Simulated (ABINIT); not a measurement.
Related calculations, starting from TiO2 (Rutile).

```
Ti O
1.0
     4.59220    0.00000    0.00000
     0.00000    4.59220    0.00000
     0.00000    0.00000    2.95740
Ti O
2 4
Direct
  0.00000 0.00000 0.00000
  0.50000 0.50000 0.50000
  0.30496 0.30496 0.00000
  0.19504 0.80496 0.50000
  0.69504 0.69504 0.00000
  0.80496 0.19504 0.50000
```

The cell and positions come from the Crystallography Open Database and are kept as given unless a step says otherwise.

Binding of the lowest exciton below the direct gap on several meshes. The term is the screened Coulomb energy of one cell of the mesh. Program: ABINIT 10.8.3.

| run | mesh cell's Coulomb term (eV) | binding (eV) |
| --- | --- | --- |
| 8×8×14 | 0.1198 | 0.137 |
| 8×8×12 | 0.1262 | 0.143 |
| 6×6×8 | 0.1749 | 0.186 |
| 4×4×6 | 0.2523 | 0.253 |
| 4×4×4 | 0.2888 | 0.268 |

Fit the values against the mesh cell's Coulomb term by a straight line and predict the withheld run, 6×6×10 (mesh cell's Coulomb term = 0.1624). How good is the prediction?

Least squares: the means are x = 0.1924 and y = 0.197 eV; Σ(x − x̄)(y − ȳ) = 0.01832 and Σ(x − x̄)² = 0.02285, so the slope is 0.8018.

binding: 0.043 +0.8018 x eV, with an r.m.s. residual of 0.005 eV. It predicts 0.173 eV; the run gave 0.174 eV, a miss of +0.001 eV, 1 % of the range of the series. The prediction is good.

With all rows in place the slope between neighbours lies between +0.4004 and +1.019, so the series is no line and its intercept is not to be trusted; the two rows nearest to it give 0.014 eV.

The binding follows the mesh's own term while the mesh is too coarse to resolve the exciton, and levels off only beyond that, so no converged binding can be read from this line.

Limits: not at the basis limit; coarse k mesh.

Wall times in the study that this comes from, which may hold more runs than are used here (ABINIT, LDA, TiO2, 6 atoms, cutoff 38 Ha), all on 4 MPI ranks of Arm Neoverse V2, shared host:

| run | k-mesh | bands | empty bands | screening cutoff | wall time |
| --- | --- | --- | --- | --- | --- |
| SCF | 4×4×8 | – | – | – | 60 s |
| states at fixed density | 4×4×4 | 106 | – | – | 60 s |
| BSE | 4×4×4 | 25 | 1 | 3 Ha | 4.5 s |
| states at fixed density | 4×4×6 | 36 | – | – | 20 s |
| BSE | 4×4×6 | 25 | 1 | 3 Ha | 5.8 s |
| states at fixed density | 6×6×8 | 36 | – | – | 42 s |
| BSE | 6×6×8 | 25 | 1 | 3 Ha | 16 s |
| states at fixed density | 6×6×10 | 36 | – | – | 47 s |
| BSE | 6×6×10 | 25 | 1 | 3 Ha | 22 s |
| states at fixed density | 8×8×12 | 36 | – | – | 85 s |
| BSE | 8×8×12 | 25 | 1 | 3 Ha | 80 s |
| states at fixed density | 8×8×14 | 36 | – | – | 95 s |
| BSE | 8×8×14 | 25 | 1 | 3 Ha | 1.8 min |

Each time is that of one step. Some steps read the files of earlier runs, which need not all be listed here.

[Paths, hosts, dates, memory and timing lines, banners, echoed tables and standing remarks are left out of the program output.]

[Logs are printed without paths, hosts, clocks, repeated set-up lines and the standing remarks that a program may print on its own settings, such as how far it seeks lower states.]

[Runs of the session that timed out or met a known fault of the program may be left out.]

[Hosts, paths, dates, database ids (printed as entryN), source tags and the programs' standing remarks are cut or masked in the printed files.]

[G0W0 gaps are taken among the corrected bands and points alone; a level outside them can change the order at an edge.]

[Where the unnamed code stands beside ABINIT at settings called matched, ABINIT's density can come from a denser mesh and the files from another edition; pairs whose starting gaps differed by over 0.03 eV were left out, so agreement reads better than it is.]
